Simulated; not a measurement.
# The substitutional impurity K_B in BP (F-43m) at charge +1

One charge state (+1) of a substitutional impurity in BP (F-43m), run in a cell of 54 host atoms with 1 B taken out and 1 K put in.

Main program and level: unnamed code; plane-wave PAW DFT, r2SCAN; relaxation and single points of a defect supercell at fixed charge in a uniform background.

### 1. The starting structure

The cell holds 54 atoms: 26 B, 27 P and 1 K. Cell: a = 9.623 Å, b = 9.623 Å, c = 9.623 Å, α = 60.0°, β = 60.0°, γ = 60.0°. It derives from BP (space group F-43m). Nearest the centre at fractional (0.667, 0.333, 0.667): K47 at 0.00 Å, P22 at 1.96 Å, P40 at 1.96 Å, P24 at 1.96 Å, P28 at 1.96 Å, B41 at 3.21 Å, B35 at 3.21 Å, B29 at 3.21 Å. The cell carries charge +1.

Structure file:

```xyz
54
Lattice="0.0000 6.8046 6.8046 6.8046 0.0000 6.8046 6.8046 6.8046 0.0000" Properties=species:S:1:pos:R:3 pbc="T T T"
B     0.0000    0.0000    0.0000
P     3.4023    3.4023    3.4023
B     2.2682    2.2682    0.0000
P     5.6705    5.6705    3.4023
B     4.5364    4.5364    0.0000
P     7.9386    7.9386    3.4023
B     2.2682    0.0000    2.2682
P     5.6705    3.4023    5.6705
B     4.5364    2.2682    2.2682
P     7.9386    5.6705    5.6705
B     6.8046    4.5364    2.2682
P    10.2068    7.9386    5.6705
B     4.5364    0.0000    4.5364
P     7.9386    3.4023    7.9386
B     6.8046    2.2682    4.5364
P    10.2068    5.6705    7.9386
B     9.0727    4.5364    4.5364
P    12.4750    7.9386    7.9386
B     0.0000    2.2682    2.2682
P     3.4023    5.6705    5.6705
B     2.2682    4.5364    2.2682
P     5.6705    7.9386    5.6705
B     4.5364    6.8046    2.2682
P     7.9386   10.2068    5.6705
B     2.2682    2.2682    4.5364
P     5.6705    5.6705    7.9386
B     4.5364    4.5364    4.5364
P     7.9386    7.9386    7.9386
B     6.8046    6.8046    4.5364
P    10.2068   10.2068    7.9386
B     4.5364    2.2682    6.8046
P     7.9386    5.6705   10.2068
B     6.8046    4.5364    6.8046
P    10.2068    7.9386   10.2068
B     9.0727    6.8046    6.8046
P    12.4750   10.2068   10.2068
B     0.0000    4.5364    4.5364
P     3.4023    7.9386    7.9386
B     2.2682    6.8046    4.5364
P     5.6705   10.2068    7.9386
B     4.5364    9.0727    4.5364
P     7.9386   12.4750    7.9386
B     2.2682    4.5364    6.8046
P     5.6705    7.9386   10.2068
B     4.5364    6.8046    6.8046
P     7.9386   10.2068   10.2068
K     6.8046    9.0727    6.8046
P    10.2068   12.4750   10.2068
B     4.5364    4.5364    9.0727
P     7.9386    7.9386   12.4750
B     6.8046    6.8046    9.0727
P    10.2068   10.2068   12.4750
B     9.0727    9.0727    9.0727
P    12.4750   12.4750   12.4750
```

Known beforehand: the electronic dielectric constant, 9.31, and the static one, 9.42, computed on the host (DFPT, PBEsol, on the r2SCAN cell), and a cell off the functional's own equilibrium shifts the ionic part.

The cell's shortest repeat is 9.6 Å.

Spin is on, and the cell's moment is fixed at 3 μB.

### 2. Relaxation, r2SCAN

Random displacements of about 0.05 Å break the site symmetry at the start, so that the relaxation can reach a distorted minimum if there is one. Forces are taken on a 2×2×2 shifted mesh. The cell holds 1 electron fewer than the neutral one, with a uniform background that keeps it neutral on the whole. The moment is locked at 3 μB to get this spin state; other moments, where tried, are runs of their own.

qp1_M3.relax/input.yaml

```yaml
crystal:
  lattice:
    - [0.0, 2.26818541, 2.26818541]
    - [2.26818541, 0.0, 2.26818541]
    - [2.26818541, 2.26818541, 0.0]
  atoms:
    - { symbol: B, position: [0.0, 0.0, 0.0] }
    - { symbol: P, position: [0.75, 0.75, 0.75] }
  supercell: [3, 3, 3]
  defects: [{ substitution: { at: 46, symbol: K } }]
total_charge: 1
basis:
  ecutwfc: 500
  xc_grid: 2
hamiltonian:
  xc: r2scan
  pseudopotentials: { kind: paw, paw: { folder: soft_1 } }
kpoints:
  mp_grid: { grid: [2, 2, 2], shift: [0.5, 0.5, 0.5] }
magnetization:
  spin_polarized: true
  initial_magnetization: 3
  spin_locking: { lock_magnetization: hard }
scf:
  occupations: { method: fixed }
  max_iter: 80
output:
  forces: true
  charged_corrections: { epsilon: 9.31, static_epsilon: 9.42 }
relax:
  f_tol: 0.02
  max_steps: 80
  random_displacement: { amplitude: 0.05, seed: 7988 }
checkpoint:
  write: "../qp1_M3.relax.run"
  compress: false
  write_wavefunctions: true
  write_every: 100000
```

On the command line:

```console
> dft run input.yaml --threads 4 --pin off --max-ram 7536MiB --backend cpu --events-out ev --progress --plain --runs-dir out
```

Numbers of over 12 decimals in the logs are rounded to 6 here.

Output:

```text
[... repeated set-up lines and file paths are left out, and long positions are rounded to six places ...]
Warning: This run holds its total moment fixed (magnetization.spin_locking.lock_magnetization: hard) and mixes its density by anderson or broyden (scf.mixing.algorithm, typed or taken by auto). [...]
Engine: dft, aarch64-unknown-linux-gnu
Pseudopotentials: kind: paw
Pseudopotential: B, paw, valence charge 3, recommended cutoff 500 eV (meta_gga), soft_1/B.paw
Pseudopotential: P, paw, valence charge 5, recommended cutoff 500 eV (meta_gga), soft_1/P.paw
Pseudopotential: K, paw, valence charge 9, recommended cutoff 500 eV (meta_gga), soft_1/K.paw
Functional definition: r2SCAN
  parameter k0 = 0.174
  parameter k1 = 0.065
  parameter a1 = 4.9479
  exchange = r2scan_x(k0 = k0, k1 = k1, a1 = a1)
  correlation = r2scan_c
Crystal: 54 atoms, lattice volume = 630.129 Å³
Basis set: ecut = 500 eV, 16049 PW (Γ), exchange–correlation on 144×144×144 points (8 copies of the dense FFT grid, shifted against one another)
Bands: 166, of which v1, the nominal top of the filled ones, is band 111 counted from 1 (110 counted from 0)
Symmetry: 1 space group operations
k-points: 4 of 8 (time reversal used)
Non-local potential: B, projectors of the file, l = 0: 2, l = 1: 2, l = 2: 1
Non-local potential: P, projectors of the file, l = 0: 2, l = 1: 2, l = 2: 1
Non-local potential: K, projectors of the file, l = 0: 3, l = 1: 2, l = 2: 2
PAW form: soft (Blöchl's): semilocal exchange-correlation on the pseudo side does not see the compensation charge
PAW frozen core: B, regenerated for the run's functional (the file was generated under x = pbe(κ = 0.804, μ = 0.219515), c = pbe(β = 0.066725))
PAW frozen core: P, regenerated for the run's functional (the file was generated under x = pbe(κ = 0.804, μ = 0.219515), c = pbe(β = 0.066725))
PAW frozen core: K, regenerated for the run's functional (the file was generated under x = pbe(κ = 0.804, μ = 0.219515), c = pbe(β = 0.066725))
PAW one-centre angular grid: B, 302 points (default); XC on 223 of its mesh's 2233 points in the sphere
PAW one-centre angular grid: P, 302 points (default); XC on 160 Gauss nodes
PAW one-centre angular grid: K, 302 points (default); XC on 160 Gauss nodes
Initial density: superposition of atomic densities (chi_scale 0.1, normalization cell, long waves kept (reshape's long-wave potential 0.09 eV rms))
Starting moments: Σ|m| = 3 μB on 54 of 54 sites
Initial wavefunctions: pseudopotential atomic-orbital guess
Functional: x = r2scan, c = r2scan; τ floored in thin density (d = 2e-4 eV/Å³)
SCF iter   1: F=—  HF=-26135.187475 eV  |F-HF|=—  |Δ(HF+E_count)|=         —  Δρ=4.42e-2 (↑4.42e-2 ↓4.13e-2)  dr2=7.60e1  dr2_τ=1.45e0  dr2_m=3.76e-2  M=3.000 μB ∫|m|=3.000 μB  β_m=1.20  ethr=3.10e-3  ⟨swp⟩=6.1  Hψ=5112  notcnv=0  defer=416
preconditioner: auto → Resta (q_TF=auto, 2.291 Å⁻¹)  ε∞=4.5  [insulator: Δε(μ)=0.071 eV  Ē_g=11.729 eV  n_scr=136 (ndim 8)  ℏωp=21.9 eV  f_vac=0.000  ε∞_Penn≈4.5]
spin=Collinear: Resta preconditioning applied to the charge; magnetization (m = ρ↑ − ρ↓) channel mixes plain (no charge-response kernel on spin).
SCF iter   2: F=—  HF=-26125.826891 eV  |F-HF|=—  |Δ(HF+E_count)|=    9.36e0  Δρ=2.97e-2 (↑2.91e-2 ↓2.97e-2)  dr2=2.24e1  dr2_τ=1.20e-1  dr2_m=1.59e-1  M=3.000 μB ∫|m|=3.168 μB  β_m=1.20  ethr=3.10e-3  ⟨swp⟩=4.2  Hψ=2395  notcnv=0  defer=427  κ⁻¹=1.0e0(r=1)
SCF iter   3: F=—  HF=-26123.763619 eV  |F-HF|=—  |Δ(HF+E_count)|=    2.06e0  Δρ=1.75e-2 (↑1.73e-2 ↓1.75e-2)  dr2=7.28e0  dr2_τ=2.35e-2  dr2_m=1.91e-2  M=3.000 μB ∫|m|=3.194 μB  β_m=1.20  ethr=3.10e-3  ⟨swp⟩=3.0  Hψ=2088  notcnv=0  defer=425  κ⁻¹=8.4e-2(r=2)
SCF iter   4: F=—  HF=-26123.000284 eV  |F-HF|=—  |Δ(HF+E_count)|=   7.63e-1  Δρ=6.21e-3 (↑6.21e-3 ↓6.08e-3)  dr2=8.87e-1  dr2_τ=3.97e-3  dr2_m=1.07e-2  M=3.000 μB ∫|m|=3.230 μB  β_m=1.20  ethr=3.10e-3  ⟨swp⟩=3.0  Hψ=1918  notcnv=0  defer=423  κ⁻¹=1.7e-2(r=3)
SCF iter   5: F=—  HF=-26123.022848 eV  |F-HF|=—  |Δ(HF+E_count)|=   2.26e-2  Δρ=3.10e-3 (↑3.05e-3 ↓3.10e-3)  dr2=2.57e-1  dr2_τ=6.33e-4  dr2_m=8.63e-4  M=3.000 μB ∫|m|=3.169 μB  β_m=1.20  ethr=4.01e-4  ⟨swp⟩=3.0  Hψ=1391  notcnv=0  defer=428  κ⁻¹=2.9e-3(r=4)
SCF iter   6: F=—  HF=-26123.019852 eV  |F-HF|=—  |Δ(HF+E_count)|=   3.00e-3  Δρ=1.00e-3 (↑1.00e-3 ↓8.77e-4)  dr2=1.81e-2  dr2_τ=2.15e-4  dr2_m=4.89e-4  M=3.000 μB ∫|m|=3.142 μB  β_m=1.20  ethr=1.17e-4  ⟨swp⟩=3.0  Hψ=1968  notcnv=0  defer=428  κ⁻¹=6.5e-4(r=5)
SCF iter   7: F=—  HF=-26123.025674 eV  |F-HF|=—  |Δ(HF+E_count)|=   5.82e-3  Δρ=5.53e-4 (↑5.53e-4 ↓5.30e-4)  dr2=3.89e-3  dr2_τ=1.09e-4  dr2_m=2.13e-5  M=3.000 μB ∫|m|=3.139 μB  β_m=1.20  ethr=8.21e-6  ⟨swp⟩=3.5  Hψ=1981  notcnv=0  defer=428  κ⁻¹=4.2e-5(r=6)
SCF iter   8: F=—  HF=-26123.027454 eV  |F-HF|=—  |Δ(HF+E_count)|=   1.78e-3  Δρ=2.76e-4 (↑2.58e-4 ↓2.76e-4)  dr2=8.27e-4  dr2_τ=2.46e-5  dr2_m=8.31e-6  M=3.000 μB ∫|m|=3.142 μB  β_m=1.20  ethr=1.76e-6  ⟨swp⟩=3.0  Hψ=2231  notcnv=0  defer=428  κ⁻¹=1.1e-5(r=7)
SCF iter   9: F=—  HF=-26123.028066 eV  |F-HF|=—  |Δ(HF+E_count)|=   6.12e-4  Δρ=8.01e-5 (↑7.45e-5 ↓8.01e-5)  dr2=1.10e-4  dr2_τ=1.01e-6  dr2_m=2.16e-6  M=3.000 μB ∫|m|=3.143 μB  β_m=1.20  ethr=3.74e-7  ⟨swp⟩=3.0  Hψ=1893  notcnv=0  defer=428  κ⁻¹=1.6e-6(r=8)
SCF iter  10: F=—  HF=-26123.028114 eV  |F-HF|=—  |Δ(HF+E_count)|=   4.76e-5  Δρ=2.70e-5 (↑2.70e-5 ↓2.33e-5)  dr2=1.21e-5  dr2_τ=1.70e-7  dr2_m=4.53e-7  M=3.000 μB ∫|m|=3.141 μB  β_m=1.20  ethr=4.96e-8  ⟨swp⟩=2.4  Hψ=1804  notcnv=0  defer=428  κ⁻¹=1.8e-6(r=8)
SCF iter  11: F=-26123.028115 eV  HF=-26123.028117 eV  |F-HF|=1.65e-6  |Δ(HF+E_count)|=   3.18e-6  Δρ=9.85e-6 (↑8.94e-6 ↓9.85e-6)  dr2=1.78e-6  dr2_τ=8.11e-8  dr2_m=7.83e-8  M=3.000 μB ∫|m|=3.141 μB  ethr=4.52e-9  ⟨swp⟩=4.9  Hψ=3608  notcnv=0
SCF 1 converged in 11 iterations: F = -26123.028115 eV  dr2 = 1.78e-6
  greatest PAW one-centre occupation: 0.993 electrons in one spin orbital (limit 2), on the K atom at site 46 (counted from 0), in its partial waves of l = 0
relax step   1: F+E_penalty+E_count = -26123.02811534 eV  Δ(F+E_penalty+E_count) = +0.000e0 eV  max|allowed force component| = 8.776e0 eV/Å  Δτ_max = 0.0000 Å  (11 SCF iters, dr2 threshold 1.00e-5 eV, accepted)
[... the SCF cycles and remarks between the steps are left out from here to the last step ...]
relax step   2: F+E_penalty+E_count = -26130.99811651 eV  Δ(F+E_penalty+E_count) = -7.970e0 eV  max|allowed force component| = 5.488e0 eV/Å  Δτ_max = 0.1948 Å  (7 SCF iters, dr2 threshold 1.00e-4 eV, accepted)
[...]
SCF iter   4: F=—  HF=-26137.186760 eV  |F-HF|=—  |Δ(HF+E_count)|=   2.22e-4  Δρ=3.54e-5 (↑3.31e-5 ↓3.54e-5)  dr2=2.37e-5  dr2_τ=1.74e-7  dr2_m=6.26e-8  M=3.000 μB ∫|m|=3.148 μB  β_m=1.20  ethr=3.59e-8  ⟨swp⟩=2.4  Hψ=1821  notcnv=0  defer=428  κ⁻¹=1.1e-3(r=3)
SCF iter   5: F=—  HF=-26137.186759 eV  |F-HF|=—  |Δ(HF+E_count)|=   4.25e-7  Δρ=1.09e-5 (↑1.09e-5 ↓8.63e-6)  dr2=1.69e-6  dr2_τ=3.44e-8  dr2_m=7.96e-8  M=3.000 μB ∫|m|=3.148 μB  β_m=1.20  ethr=1.07e-8  ⟨swp⟩=2.6  Hψ=1822  notcnv=0  defer=428  κ⁻¹=2.8e-4(r=4)
SCF iter   6: F=—  HF=-26137.186760 eV  |F-HF|=—  |Δ(HF+E_count)|=   4.34e-7  Δρ=5.29e-6 (↑5.09e-6 ↓5.29e-6)  dr2=6.50e-7  dr2_τ=7.88e-9  dr2_m=1.80e-8  M=3.000 μB ∫|m|=3.148 μB  β_m=1.20  ethr=7.67e-10  ⟨swp⟩=2.6  Hψ=1823  notcnv=0  defer=428  κ⁻¹=7.4e-5(r=5)
SCF iter   7: F=—  HF=-26137.186760 eV  |F-HF|=—  |Δ(HF+E_count)|=   7.05e-8  Δρ=3.18e-6 (↑3.08e-6 ↓3.18e-6)  dr2=2.04e-7  dr2_τ=2.88e-9  dr2_m=1.49e-9  M=3.000 μB ∫|m|=3.148 μB  β_m=1.20  ethr=2.94e-10  ⟨swp⟩=3.0  Hψ=1817  notcnv=0  defer=428  κ⁻¹=2.3e-5(r=6)
SCF iter   8: F=—  HF=-26137.186760 eV  |F-HF|=—  |Δ(HF+E_count)|=   5.38e-8  Δρ=1.28e-6 (↑1.23e-6 ↓1.28e-6)  dr2=2.65e-8  dr2_τ=5.55e-10  dr2_m=1.99e-9  M=3.000 μB ∫|m|=3.148 μB  β_m=1.20  ethr=4.52e-11  ⟨swp⟩=4.8  Hψ=3541  notcnv=0  κ⁻¹=5.3e-6(r=7)
SCF iter   9: F=-26137.186760 eV  HF=-26137.186760 eV  |F-HF|=2.59e-9  |Δ(HF+E_count)|=   1.24e-8  Δρ=8.32e-7 (↑8.17e-7 ↓8.32e-7)  dr2=9.54e-9  dr2_τ=1.99e-10  dr2_m=1.38e-10  M=3.000 μB ∫|m|=3.148 μB  ethr=1.20e-11  ⟨swp⟩=4.0  Hψ=3144  notcnv=0
SCF 13 converged in 9 iterations: F = -26137.186760 eV  dr2 = 9.54e-9
relax step  13: F+E_penalty+E_count = -26137.18676007 eV  Δ(F+E_penalty+E_count) = -4.401e-4 eV  max|allowed force component| = 9.786e-3 eV/Å  Δτ_max = 0.0174 Å  (9 SCF iters, accepted)
NSCF: frozen V_eff on 4 k-points
the band table was solved once a step of the walk had ended and its energy, with any forces and stress, was formed, with the checks that follow a solve (8002 applications of the Hamiltonian). They found nothing against the state; [...]
iter 1 solved again at ethr=4.32e-12 eV; its pass at ethr=3.10e-3 eV (dr2=9.54e-9 eV) is discarded
SCF iter   1: F=—  HF=-26137.186760 eV  |F-HF|=—  |Δ(HF+E_count)|=         —  Δρ=8.32e-7 (↑8.17e-7 ↓8.32e-7)  dr2=9.53e-9  dr2_τ=1.99e-10  dr2_m=1.39e-10  M=3.000 μB ∫|m|=3.148 μB  β_m=1.20  ethr=4.32e-12  ⟨swp⟩=1.0  Hψ=3688  notcnv=0
SCF iter   2: F=-26137.186760 eV  HF=-26137.186760 eV  |F-HF|=1.55e-9  |Δ(HF+E_count)|=   2.19e-9  Δρ=6.12e-7 (↑6.04e-7 ↓6.12e-7)  dr2=5.58e-9  dr2_τ=1.07e-10  dr2_m=1.67e-11  M=3.000 μB ∫|m|=3.148 μB  ethr=4.31e-12  ⟨swp⟩=3.0  Hψ=2263  notcnv=0
SCF 14 converged in 2 iterations: F = -26137.186760 eV  dr2 = 5.58e-9
NSCF: frozen V_eff on 4 k-points
the band table was solved once a step of the walk had ended and its energy, with any forces and stress, was formed, with the checks that follow a solve (4905 applications of the Hamiltonian). They found nothing against the state; [...]
SCF converged after 2 iterations
Stability not checked: this state was not tested for a lower state beside it, because the mixer in use, unlike msr1, does not test its closes by its own steps (another_mixer; see scf.mixing.algorithm and scf.lower_state_search)
Magnetization: 3.0000 μB (112.0000 up, 109.0000 down)
Absolute magnetization: 3.1531 μB (∫|ρ↑−ρ↓|, with the PAW one-centre terms)
Spin contamination: 0.0196 ħ² per cell (⟨S²⟩ above its minimum at these occupations)
Per-site moments (μB) at R_I (Å): [(0.00107319, 0.807089), (0.026261, 0.809305), (0.00143798, 0.806967), [... 51 left out ...]
Free energy (F): -26137.186760 eV
Harris-Foulkes:  -26137.186760 eV  (|F-HF|=1.55e-9)
Internal energy: -26137.186760 eV  (E = F + TS)
E sigma→0 (E₀):  -26137.186760 eV
Fermi energy:    9.927973 (↑ 10.005408, ↓ 9.061087) eV
--- Per-component energies (eV) ---
  E_band       = 481.704992
  E_kinetic    = 3480.833388
  E_local      = -2068.035045  (includes V_loc(G=0)·N_el)
  E_nonlocal   = 1056.457448
  E_hartree    = 629.190326
  E_xc         = -2842.560386
  E_vxc        = -3087.833329  (∫ρ·V_xc dr)
  E_paw        = -18141.543051  (= ΣΔE_a)
  E_vpaw       = -300.478762  (= ΣTr[D̂ρ^β])
  E_aug_tail   = 0.000005  (compensation charges beyond the density's cutoff)
  E_vtau       = 142.380459  (kinetic-family band-sum trace: ∫τ·v_τ [+ j·A + Jᵃ·Aᵃ] dr)
  E_ewald      = -8248.401021
  E_core_change = -3.128424  (= ΣΔE_core)
  E_smearing   = -0.000000  (= −TS)
  E_closure    = 0.000000  (closes the sum)
  E_deformation_potential = 16.662801  (in the stress; not in F)
  Σ components = -26137.186760   (vs F -26137.186760, Δ=0.00e0)
--- Forces (eV/Å), atoms counted from 1 ---
  atom   1  B      0.00122852     0.00213938    -0.00013326
  atom   2  P      0.00764071    -0.00862457     0.00626586
  [... 19 atoms left out ...]
  atom  22  P      0.00011081     0.00338589     0.00031629
  [... 1 atom left out ...]
  atom  24  P     -0.00212136     0.00128415    -0.00136456
  atom  25  B      0.00054856     0.00063720    -0.00126532
  [... 2 atoms left out ...]
  atom  28  P      0.00353564    -0.00241344     0.00476359
  atom  29  B      0.00359445     0.00106614    -0.00156725
  [... 5 atoms left out ...]
  atom  35  B      0.00079055     0.00066266    -0.00398714
  [... 4 atoms left out ...]
  atom  40  P     -0.00178797     0.00211568    -0.00171907
  atom  41  B      0.00090848     0.00381528     0.00154825
  [... 3 atoms left out ...]
  atom  45  B     -0.00152691     0.00106266     0.00321429
  [... 1 atom left out ...]
  atom  47  K     -0.00329547    -0.00028376    -0.00332084
  [... 7 atoms left out ...]
  max |Σ_I F_I| component: 3.57e-3 eV/Å
--- Charged-cell corrections in eV (Makov–Payne, q = +1.000 e, ε = 9.420) ---
  F (periodic)     = -26137.186760  (uncorrected; the corrections below are reported, never added to it)
  E_corr1          = +0.257494  (monopole, q²α_M/2εL)
  F Makov-Payne    = -26136.929266  (F + E_corr1; no measured alignment; for a localised charge, not one spread in a band: unchecked)
  no potential alignment in this run, which stands beside a crystal: run the host's input off dft write-host-input, and read the two finished runs by dft place-levels (neither reads a slab, a wire or a sheet, whose cell leaves a vacuum)
--- Band table (eV; the first three rows and the last of 8) ---
  k-point 0 ↑: bands = ["-21.7819", "-6.9300", "-6.0879", "-5.9245", [... 158 left out ...] "16.1707", "16.3227", "16.4150", "16.6685"]
  k-point 1 ↑: bands = ["-21.7819", "-6.7124", "-6.2936", "-6.0241", [... 158 left out ...] "15.8307", "15.9117", "15.9293", "16.0259"]
  [... further k-points left out ...]
--- Relaxed structure (13 steps of the walk, 13 accepted, 0 SCFs on fresh bases) ---
  F+E_penalty+E_count = -26137.18676007 eV   max|allowed force component| = 9.786e-3 eV/Å
  atoms:
    - { symbol: B, position: [-0.000213, 0.000632, 0.000586] }
    - { symbol: P, position: [0.249262, 0.250489, 0.250070] }
    [... 19 atoms left out ...]
    - { symbol: P, position: [0.552267, 0.225466, 0.553065] }
    [... 1 atom left out ...]
    - { symbol: P, position: [0.551157, 0.224751, 1.005363] }
    - { symbol: B, position: [0.325994, 0.337567, 0.000466] }
    [... 2 atoms left out ...]
    - { symbol: P, position: [0.571727, 0.616463, 0.572538] }
    - { symbol: B, position: [0.326333, 0.337328, 0.669482] }
    [... 5 atoms left out ...]
    - { symbol: B, position: [0.331415, 0.665851, 0.668224] }
    [... 4 atoms left out ...]
    - { symbol: P, position: [1.004507, 0.224773, 0.551969] }
    - { symbol: B, position: [0.666515, -0.004981, 0.667321] }
    [... 3 atoms left out ...]
    - { symbol: B, position: [0.668677, 0.337331, 0.327133] }
    [... 1 atom left out ...]
    - { symbol: K, position: [0.686796, 0.275107, 0.687654] }
    [... 7 atoms left out ...]
```

Wall time 12 min (4 threads of Arm Neoverse V1, shared host); peak memory 3.6 GiB.

Relaxation path:

```csv
step,energy less that of the first step (eV),largest force component (eV/Å)
1,0.0000,8.7760
2,-7.9700,5.4882
3,-12.1201,2.4011
4,-13.8926,0.7872
5,-14.1013,0.1605
6,-14.1126,0.0506
7,-14.1150,0.0391
8,-14.1178,0.0429
9,-14.1209,0.0685
10,-14.1368,0.1873
11,-14.1535,0.1166
12,-14.1582,0.0404
13,-14.1586,0.0098
```

The atoms that moved most (Å, from the sites as typed, ahead of the random displacement, the mean shift of all atoms taken out):

```csv
atom,dx,dy,dz,length
P24,0.435,0.378,-0.382,0.691
P40,-0.382,0.378,0.435,0.691
P22,-0.369,-0.424,-0.369,0.673
K47,-0.250,0.273,-0.250,0.447
P28,0.155,-0.159,0.155,0.271
B9,-0.012,-0.054,0.035,0.065
B25,0.035,-0.053,-0.012,0.065
B45,-0.012,-0.035,0.050,0.062
```

The largest force component ends at 0.0098 eV/Å, within the tolerance of 0.02 eV/Å. The energy fell by 14.16 eV, counted from the randomly displaced start.

Neighbours of K47 at the end:

```csv
atom,distance (Å)
P24,2.539
P40,2.539
P22,2.549
P28,2.682
B37,2.888
B5,2.889
B41,2.904
B43,3.262
B11,3.262
B25,3.278
B9,3.279
B29,3.293
B45,3.294
```

(Part 1 of 2 ends here.)

[Logs are printed without paths, hosts, clocks, repeated set-up lines and the standing remarks that a program may print on its own settings, such as how far it seeks lower states.]

[Hosts, paths, dates, database ids (printed as entryN), source tags and the programs' standing remarks are cut or masked in the printed files.]

[A defect's name tells the site on which it was built; relaxed atoms can leave that site.]

[For some hosts the program warned that the k-mesh of the response run may be too coarse for force constants and the static dielectric constant; such warnings are not shown here.]
